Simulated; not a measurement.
**Mg_i (void) in BP (F-43m), charge 0**

One charge state (0) of a interstitial in BP (F-43m), run in a cell of 54 host atoms with 1 Mg put in.

Main program and level: unnamed code; plane-wave PAW DFT, r2SCAN; relaxation and single points of a defect supercell.

## (1) Set-up

The cell holds 55 atoms: 27 B, 27 P and 1 Mg. Cell: a = 9.623 Å, b = 9.623 Å, c = 9.623 Å, α = 60.0°, β = 60.0°, γ = 60.0°. It derives from BP (space group F-43m). Nearest the centre at fractional (0.750, 0.083, 0.750): Mg55 at 0.00 Å, B41 at 1.96 Å, B5 at 1.96 Å, B37 at 1.96 Å, B47 at 1.96 Å, P52 at 2.27 Å, P36 at 2.27 Å, P54 at 2.27 Å.

Structure file:

```xyz
55
Lattice="0.0000 6.8046 6.8046 6.8046 0.0000 6.8046 6.8046 6.8046 0.0000" Properties=species:S:1:pos:R:3 pbc="T T T"
B     0.0000    0.0000    0.0000
P     3.4023    3.4023    3.4023
B     2.2682    2.2682    0.0000
P     5.6705    5.6705    3.4023
B     4.5364    4.5364    0.0000
P     7.9386    7.9386    3.4023
B     2.2682    0.0000    2.2682
P     5.6705    3.4023    5.6705
B     4.5364    2.2682    2.2682
P     7.9386    5.6705    5.6705
B     6.8046    4.5364    2.2682
P    10.2068    7.9386    5.6705
B     4.5364    0.0000    4.5364
P     7.9386    3.4023    7.9386
B     6.8046    2.2682    4.5364
P    10.2068    5.6705    7.9386
B     9.0727    4.5364    4.5364
P    12.4750    7.9386    7.9386
B     0.0000    2.2682    2.2682
P     3.4023    5.6705    5.6705
B     2.2682    4.5364    2.2682
P     5.6705    7.9386    5.6705
B     4.5364    6.8046    2.2682
P     7.9386   10.2068    5.6705
B     2.2682    2.2682    4.5364
P     5.6705    5.6705    7.9386
B     4.5364    4.5364    4.5364
P     7.9386    7.9386    7.9386
B     6.8046    6.8046    4.5364
P    10.2068   10.2068    7.9386
B     4.5364    2.2682    6.8046
P     7.9386    5.6705   10.2068
B     6.8046    4.5364    6.8046
P    10.2068    7.9386   10.2068
B     9.0727    6.8046    6.8046
P    12.4750   10.2068   10.2068
B     0.0000    4.5364    4.5364
P     3.4023    7.9386    7.9386
B     2.2682    6.8046    4.5364
P     5.6705   10.2068    7.9386
B     4.5364    9.0727    4.5364
P     7.9386   12.4750    7.9386
B     2.2682    4.5364    6.8046
P     5.6705    7.9386   10.2068
B     4.5364    6.8046    6.8046
P     7.9386   10.2068   10.2068
B     6.8046    9.0727    6.8046
P    10.2068   12.4750   10.2068
B     4.5364    4.5364    9.0727
P     7.9386    7.9386   12.4750
B     6.8046    6.8046    9.0727
P    10.2068   10.2068   12.4750
B     9.0727    9.0727    9.0727
P    12.4750   12.4750   12.4750
Mg    5.6705   10.2068    5.6705
```

Known beforehand: the electronic dielectric constant, 9.31, and the static one, 9.42, computed on the host (DFPT, PBEsol, on the r2SCAN cell), and a cell off the functional's own equilibrium shifts the ionic part.

The cell's shortest repeat is 9.6 Å.

## (2) Relaxing the atoms, r2SCAN

Each atom starts 0.05 Å or so off its site in a random direction: a symmetric start keeps its symmetry, and would miss off-centre moves and Jahn–Teller distortions. Forces are taken on a 2×2×2 shifted mesh.

Input file q0.relax/input.yaml:

```yaml
crystal:
  lattice:
    - [0.0, 2.26818541, 2.26818541]
    - [2.26818541, 0.0, 2.26818541]
    - [2.26818541, 2.26818541, 0.0]
  atoms:
    - { symbol: B, position: [0.0, 0.0, 0.0] }
    - { symbol: P, position: [0.75, 0.75, 0.75] }
  supercell: [3, 3, 3]
  defects: [{ interstitial: { symbol: Mg, position: [0.75, 0.083333, 0.75] } }]
basis:
  ecutwfc: 500
  xc_grid: 2
hamiltonian:
  xc: r2scan
  pseudopotentials: { kind: paw, paw: { folder: soft_1 } }
kpoints:
  mp_grid: { grid: [2, 2, 2], shift: [0.5, 0.5, 0.5] }
scf:
  occupations: { method: fixed }
  max_iter: 100
output:
  forces: true
  charged_corrections: { epsilon: 9.31, static_epsilon: 9.42 }
relax:
  f_tol: 0.02
  max_steps: 80
  random_displacement: { amplitude: 0.05, seed: 6782 }
checkpoint:
  write: "../q0.relax.run"
  compress: false
  write_wavefunctions: true
  write_every: 100000
```

On the command line:

```
> dft run input.yaml --threads 4 --pin off --max-ram 7536MiB --backend cpu --events-out ev --progress --plain --runs-dir out
```

Numbers of over 12 decimals in the logs are rounded to 6 here.

Output:

```text
[... repeated set-up lines and file paths are left out, and long positions are rounded to six places ...]
Engine: dft, aarch64-unknown-linux-gnu
Pseudopotentials: kind: paw
Pseudopotential: B, paw, valence charge 3, recommended cutoff 500 eV (meta_gga), soft_1/B.paw
Pseudopotential: P, paw, valence charge 5, recommended cutoff 500 eV (meta_gga), soft_1/P.paw
Pseudopotential: Mg, paw, valence charge 10, recommended cutoff 500 eV (meta_gga), soft_1/Mg.paw
Functional definition: r2SCAN
  parameter k0 = 0.174
  parameter k1 = 0.065
  parameter a1 = 4.9479
  exchange = r2scan_x(k0 = k0, k1 = k1, a1 = a1)
  correlation = r2scan_c
Crystal: 55 atoms, lattice volume = 630.129 Å³
Basis set: ecut = 500 eV, 16049 PW (Γ), exchange–correlation on 144×144×144 points (8 copies of the dense FFT grid, shifted against one another)
Bands: 168, of which v1, the nominal top of the filled ones, is band 113 counted from 1 (112 counted from 0)
Symmetry: 1 space group operations
k-points: 4 of 8 (time reversal used)
Non-local potential: B, projectors of the file, l = 0: 2, l = 1: 2, l = 2: 1
Non-local potential: P, projectors of the file, l = 0: 2, l = 1: 2, l = 2: 1
Non-local potential: Mg, projectors of the file, l = 0: 3, l = 1: 2, l = 2: 1
PAW form: soft (Blöchl's): semilocal exchange-correlation on the pseudo side does not see the compensation charge
PAW frozen core: B, regenerated for the run's functional (the file was generated under x = pbe(κ = 0.804, μ = 0.219515), c = pbe(β = 0.066725))
PAW frozen core: P, regenerated for the run's functional (the file was generated under x = pbe(κ = 0.804, μ = 0.219515), c = pbe(β = 0.066725))
PAW frozen core: Mg, regenerated for the run's functional (the file was generated under x = pbe(κ = 0.804, μ = 0.219515), c = pbe(β = 0.066725))
PAW one-centre angular grid: B, 302 points (default); XC on 223 of its mesh's 2233 points in the sphere
PAW one-centre angular grid: P, 302 points (default); XC on 160 Gauss nodes
PAW one-centre angular grid: Mg, 302 points (default); XC on 224 Gauss nodes
Initial density: superposition of atomic densities (chi_scale 0.1, normalization cell, long waves kept (reshape's long-wave potential 0.15 eV rms))
Initial wavefunctions: pseudopotential atomic-orbital guess
Functional: x = r2scan, c = r2scan; τ floored in thin density (d = 2e-4 eV/Å³)
SCF iter   1: F=—  HF=-26680.508097 eV  |F-HF|=—  |Δ(HF+E_count)|=         —  Δρ=8.77e-2  dr2=6.00e1  dr2_τ=5.96e0  ethr=3.10e-3  ⟨swp⟩=7.8  Hψ=2657  notcnv=0  defer=209
preconditioner: auto → Resta (q_TF=auto, 2.300 Å⁻¹)  ε∞=4.5  [insulator: Δε(μ)=0.024 eV  Ē_g=11.712 eV  n_scr=136 (ndim 8)  ℏωp=21.8 eV  f_vac=0.000  ε∞_Penn≈4.5]
SCF iter   2: F=—  HF=-26668.942121 eV  |F-HF|=—  |Δ(HF+E_count)|=    1.16e1  Δρ=4.33e-2  dr2=1.19e1  dr2_τ=2.55e-1  ethr=3.10e-3  ⟨swp⟩=4.0  Hψ=1215  notcnv=0  defer=208
SCF iter   3: F=—  HF=-26667.663124 eV  |F-HF|=—  |Δ(HF+E_count)|=    1.28e0  Δρ=9.42e-3  dr2=5.88e-1  dr2_τ=1.46e-2  ethr=3.10e-3  ⟨swp⟩=2.5  Hψ=837  notcnv=0  defer=207
SCF iter   4: F=—  HF=-26667.696094 eV  |F-HF|=—  |Δ(HF+E_count)|=   3.30e-2  Δρ=1.47e-3  dr2=1.20e-2  dr2_τ=7.42e-4  ethr=2.60e-4  ⟨swp⟩=2.5  Hψ=863  notcnv=0  defer=212
SCF iter   5: F=—  HF=-26667.700930 eV  |F-HF|=—  |Δ(HF+E_count)|=   4.84e-3  Δρ=3.24e-4  dr2=1.01e-3  dr2_τ=4.88e-5  ethr=5.30e-6  ⟨swp⟩=3.0  Hψ=907  notcnv=0  defer=212
SCF iter   6: F=—  HF=-26667.700833 eV  |F-HF|=—  |Δ(HF+E_count)|=   9.66e-5  Δρ=6.69e-5  dr2=4.79e-5  dr2_τ=1.67e-6  ethr=4.49e-7  ⟨swp⟩=2.2  Hψ=985  notcnv=0  defer=212
SCF iter   7: F=-26667.700830 eV  HF=-26667.700830 eV  |F-HF|=4.10e-7  |Δ(HF+E_count)|=   2.56e-6  Δρ=1.25e-5  dr2=1.01e-6  dr2_τ=7.82e-8  ethr=4.42e-9  ⟨swp⟩=6.0  Hψ=2239  notcnv=0
SCF 1 converged in 7 iterations: F = -26667.700830 eV  dr2 = 1.01e-6
  greatest PAW one-centre occupation: 1.000 electrons in one spin orbital (limit 2), on the Mg atom at site 54 (counted from 0), in its partial waves of l = 0
relax step   1: F+E_penalty+E_count = -26667.70083005 eV  Δ(F+E_penalty+E_count) = +0.000e0 eV  max|allowed force component| = 3.871e0 eV/Å  Δτ_max = 0.0000 Å  (7 SCF iters, dr2 threshold 1.00e-5 eV, accepted)
[... the SCF cycles and remarks between the steps are left out from here to the last step ...]
relax step   2: F+E_penalty+E_count = -26670.05100199 eV  Δ(F+E_penalty+E_count) = -2.350e0 eV  max|allowed force component| = 1.570e0 eV/Å  Δτ_max = 0.0929 Å  (5 SCF iters, dr2 threshold 1.00e-4 eV, accepted)
relax step   3: F+E_penalty+E_count = -26670.77240357 eV  Δ(F+E_penalty+E_count) = -7.214e-1 eV  max|allowed force component| = 2.795e-1 eV/Å  Δτ_max = 0.1044 Å  (5 SCF iters, dr2 threshold 1.00e-4 eV, accepted)
relax step   4: F+E_penalty+E_count = -26670.74092229 eV  Δ(F+E_penalty+E_count) = +3.148e-2 eV  max|allowed force component| = 5.286e-1 eV/Å  Δτ_max = 0.0382 Å  (5 SCF iters, dr2 threshold 4.88e-6 eV, rejected (line search))
relax step   5: F+E_penalty+E_count = -26670.78443191 eV  Δ(F+E_penalty+E_count) = -1.203e-2 eV  max|allowed force component| = 5.821e-2 eV/Å  Δτ_max = 0.0134 Å  (6 SCF iters, accepted)
relax step   6: F+E_penalty+E_count = -26670.78554320 eV  Δ(F+E_penalty+E_count) = -1.111e-3 eV  max|allowed force component| = 4.430e-2 eV/Å  Δτ_max = 0.0034 Å  (5 SCF iters, accepted)
relax step   7: F+E_penalty+E_count = -26670.77444328 eV  Δ(F+E_penalty+E_count) = +1.110e-2 eV  max|allowed force component| = 1.988e-1 eV/Å  Δτ_max = 0.0217 Å  (6 SCF iters, rejected (line search))
SCF iter   1: F=—  HF=-26670.785813 eV  |F-HF|=—  |Δ(HF+E_count)|=         —  Δρ=8.63e-4  dr2=5.04e-3  dr2_τ=2.68e-3  ethr=2.43e-5  ⟨swp⟩=6.0  Hψ=1352  notcnv=0  defer=212
SCF iter   2: F=—  HF=-26670.786598 eV  |F-HF|=—  |Δ(HF+E_count)|=   7.85e-4  Δρ=4.72e-4  dr2=1.24e-3  dr2_τ=6.24e-6  ethr=2.23e-6  ⟨swp⟩=2.0  Hψ=924  notcnv=0  defer=212
SCF iter   3: F=—  HF=-26670.786381 eV  |F-HF|=—  |Δ(HF+E_count)|=   2.16e-4  Δρ=5.07e-5  dr2=1.50e-5  dr2_τ=7.50e-7  ethr=5.48e-7  ⟨swp⟩=2.0  Hψ=818  notcnv=0  defer=212
SCF iter   4: F=—  HF=-26670.786173 eV  |F-HF|=—  |Δ(HF+E_count)|=   2.08e-4  Δρ=1.56e-5  dr2=1.32e-6  dr2_τ=3.90e-8  ethr=6.65e-9  ⟨swp⟩=3.0  Hψ=920  notcnv=0  defer=210
SCF iter   5: F=—  HF=-26670.786174 eV  |F-HF|=—  |Δ(HF+E_count)|=   4.31e-7  Δρ=3.22e-6  dr2=1.06e-7  dr2_τ=4.11e-9  ethr=5.82e-10  ⟨swp⟩=2.2  Hψ=777  notcnv=0  defer=210
SCF iter   6: F=-26670.786174 eV  HF=-26670.786174 eV  |F-HF|=1.38e-10  |Δ(HF+E_count)|=   2.46e-8  Δρ=7.34e-7  dr2=4.42e-9  dr2_τ=1.76e-10  ethr=4.42e-11  ⟨swp⟩=5.0  Hψ=1914  notcnv=0
SCF 8 converged in 6 iterations: F = -26670.786174 eV  dr2 = 4.42e-9
relax step   8: F+E_penalty+E_count = -26670.78617383 eV  Δ(F+E_penalty+E_count) = -6.306e-4 eV  max|allowed force component| = 1.891e-2 eV/Å  Δτ_max = 0.0040 Å  (6 SCF iters, accepted)
NSCF: frozen V_eff on 4 k-points
the band table was solved once a step of the walk had ended and its energy, with any forces and stress, was formed, with the checks that follow a solve (4040 applications of the Hamiltonian). They found nothing against the state; [...]
iter 1 solved again at ethr=1.98e-12 eV; its pass at ethr=3.10e-3 eV (dr2=4.47e-9 eV) is discarded
SCF iter   1: F=—  HF=-26670.786174 eV  |F-HF|=—  |Δ(HF+E_count)|=         —  Δρ=7.36e-7  dr2=4.44e-9  dr2_τ=1.77e-10  ethr=1.98e-12  ⟨swp⟩=1.2  Hψ=1881  notcnv=0
SCF iter   2: F=-26670.786174 eV  HF=-26670.786174 eV  |F-HF|=4.91e-10  |Δ(HF+E_count)|=  6.22e-10  Δρ=4.45e-7  dr2=1.26e-9  dr2_τ=2.04e-11  ethr=1.96e-12  ⟨swp⟩=3.0  Hψ=1162  notcnv=0
SCF 9 converged in 2 iterations: F = -26670.786174 eV  dr2 = 1.26e-9
NSCF: frozen V_eff on 4 k-points
the band table was solved once a step of the walk had ended and its energy, with any forces and stress, was formed, with the checks that follow a solve (2440 applications of the Hamiltonian). They found nothing against the state; [...]
SCF converged after 2 iterations
Free energy (F): -26670.786174 eV
Harris-Foulkes:  -26670.786174 eV  (|F-HF|=4.91e-10)
Internal energy: -26670.786174 eV  (E = F + TS)
E sigma→0 (E₀):  -26670.786174 eV
Fermi energy:    11.070231 eV
--- Per-component energies (eV) ---
  E_band       = 231.551216
  E_kinetic    = 3351.559913
  E_local      = -3676.861932  (includes V_loc(G=0)·N_el)
  E_nonlocal   = 1246.293397
  E_hartree    = 1247.933602
  E_xc         = -2774.948294
  E_vxc        = -2992.380894  (∫ρ·V_xc dr)
  E_paw        = -17734.108740  (= ΣΔE_a)
  E_vpaw       = -329.278071  (= ΣTr[D̂ρ^β])
  E_aug_tail   = -0.000008  (compensation charges beyond the density's cutoff)
  E_vtau       = 136.351574  (kinetic-family band-sum trace: ∫τ·v_τ [+ j·A + Jᵃ·Aᵃ] dr)
  E_ewald      = -8327.677222
  E_core_change = -2.976889  (= ΣΔE_core)
  E_smearing   = -0.000000  (= −TS)
  E_closure    = 0.000000  (closes the sum)
  Σ components = -26670.786174   (vs F -26670.786174, Δ=0.00e0)
--- Forces (eV/Å), atoms counted from 1 ---
  atom   1  B     -0.00025355     0.00414989    -0.00358168
  atom   2  P      0.00234566     0.00028922    -0.00056260
  [... 2 atoms left out ...]
  atom   5  B     -0.00759328     0.00253525     0.00033223
  [... 16 atoms left out ...]
  atom  22  P     -0.00007792    -0.01131538     0.00355831
  [... 1 atom left out ...]
  atom  24  P      0.00025859     0.00473275     0.00580704
  [... 11 atoms left out ...]
  atom  36  P      0.00063993     0.00427186    -0.01059214
  atom  37  B      0.00651033    -0.01105729     0.00334401
  [... 3 atoms left out ...]
  atom  41  B     -0.01686054     0.00413961     0.00483854
  [... 5 atoms left out ...]
  atom  47  B      0.00804447     0.00249163    -0.01317426
  [... 4 atoms left out ...]
  atom  52  P      0.00319339    -0.00181384    -0.00038392
  [... 1 atom left out ...]
  atom  54  P      0.00003941    -0.01257168     0.01524226
  atom  55  Mg     0.01895607     0.01352621     0.00939560
  max |Σ_I F_I| component: 3.22e-3 eV/Å
--- Band table (eV) ---
  k-point 0: bands = ["-69.0001", "-34.1403", "-34.1397", "-34.1394", [... 160 left out ...] "15.9048", "15.9089", "16.8973", "16.9135"]
  k-point 1: bands = ["-69.0001", "-34.1403", "-34.1397", "-34.1394", [... 160 left out ...] "15.8790", "15.9532", "16.0380", "16.0513"]
  [... further k-points left out ...]
--- Relaxed structure (8 steps of the walk, 6 accepted, 0 SCFs on fresh bases) ---
  F+E_penalty+E_count = -26670.78617383 eV   max|allowed force component| = 1.891e-2 eV/Å
  atoms:
    - { symbol: B, position: [0.001292, -1.61627712099001e-5, 0.001787] }
    - { symbol: P, position: [0.250406, 0.249136, 0.249823] }
    [... 2 atoms left out ...]
    - { symbol: B, position: [0.014641, -0.006374, 0.663101] }
    [... 16 atoms left out ...]
    - { symbol: P, position: [0.574930, 0.256953, 0.575553] }
    [... 1 atom left out ...]
    - { symbol: P, position: [0.574263, 0.256247, 0.925978] }
    [... 11 atoms left out ...]
    - { symbol: P, position: [0.575318, 0.907532, 0.924571] }
    - { symbol: B, position: [0.661209, -0.004837, 0.014922] }
    [... 3 atoms left out ...]
    - { symbol: B, position: [0.661892, -0.005108, 0.662551] }
    [... 5 atoms left out ...]
    - { symbol: B, position: [0.663070, 0.347319, 0.660921] }
    [... 4 atoms left out ...]
    - { symbol: P, position: [0.924471, 0.907826, 0.575109] }
    [... 1 atom left out ...]
    - { symbol: P, position: [0.925796, 0.906615, 0.924207] }
    - { symbol: Mg, position: [0.750254, 0.082700, 0.750276] }
```

Elapsed: 3.3 min, on 4 threads of Arm Neoverse V1, shared host; peak memory 3.1 GiB; 13 min of CPU time.

Step by step:

| step | energy less that of the first step (eV) | largest force component (eV/Å) |
| --- | --- | --- |
| 1 | 0.0000 | 3.8709 |
| 2 | -2.3502 | 1.5702 |
| 3 | -3.0716 | 0.2794 |
| 4 | -3.0401 | 0.5286 |
| 5 | -3.0836 | 0.0582 |
| 6 | -3.0847 | 0.0443 |
| 7 | -3.0736 | 0.1988 |
| 8 | -3.0853 | 0.0189 |

Relaxation steps 4, 7 were tried and not accepted.

The atoms that moved most (Å, from the sites as typed, ahead of the random displacement, the mean shift of all atoms taken out):

| atom | dx | dy | dz | length |
| --- | --- | --- | --- | --- |
| B47 | 0.061 | -0.064 | 0.077 | 0.117 |
| B37 | 0.073 | 0.064 | -0.064 | 0.116 |
| B5 | -0.063 | 0.075 | 0.062 | 0.116 |
| P40 | 0.002 | -0.015 | 0.113 | 0.114 |
| P54 | -0.012 | 0.113 | 0.000 | 0.114 |
| P52 | -0.111 | -0.003 | -0.001 | 0.111 |
| P24 | 0.111 | 0.001 | -0.013 | 0.111 |
| P22 | -0.001 | -0.111 | -0.004 | 0.111 |

The largest force component ends at 0.0189 eV/Å, within the tolerance of 0.02 eV/Å. The energy fell by 3.09 eV, counted from the randomly displaced start.

Neighbours of Mg55 at the end:

| atom | distance (Å) |
| --- | --- |
| B41 | 2.073 |
| B5 | 2.077 |
| B47 | 2.079 |
| B37 | 2.079 |
| P24 | 2.377 |
| P40 | 2.378 |
| P54 | 2.378 |
| P52 | 2.382 |
| P22 | 2.382 |
| P36 | 2.382 |

(Part 1 of 2 ends here.)

[Logs are printed without paths, hosts, clocks, repeated set-up lines and the standing remarks that a program may print on its own settings, such as how far it seeks lower states.]

[Hosts, paths, dates, database ids (printed as entryN), source tags and the programs' standing remarks are cut or masked in the printed files.]

[A defect's name tells the site on which it was built; relaxed atoms can leave that site.]

[For some hosts the program warned that the k-mesh of the response run may be too coarse for force constants and the static dielectric constant; such warnings are not shown here.]
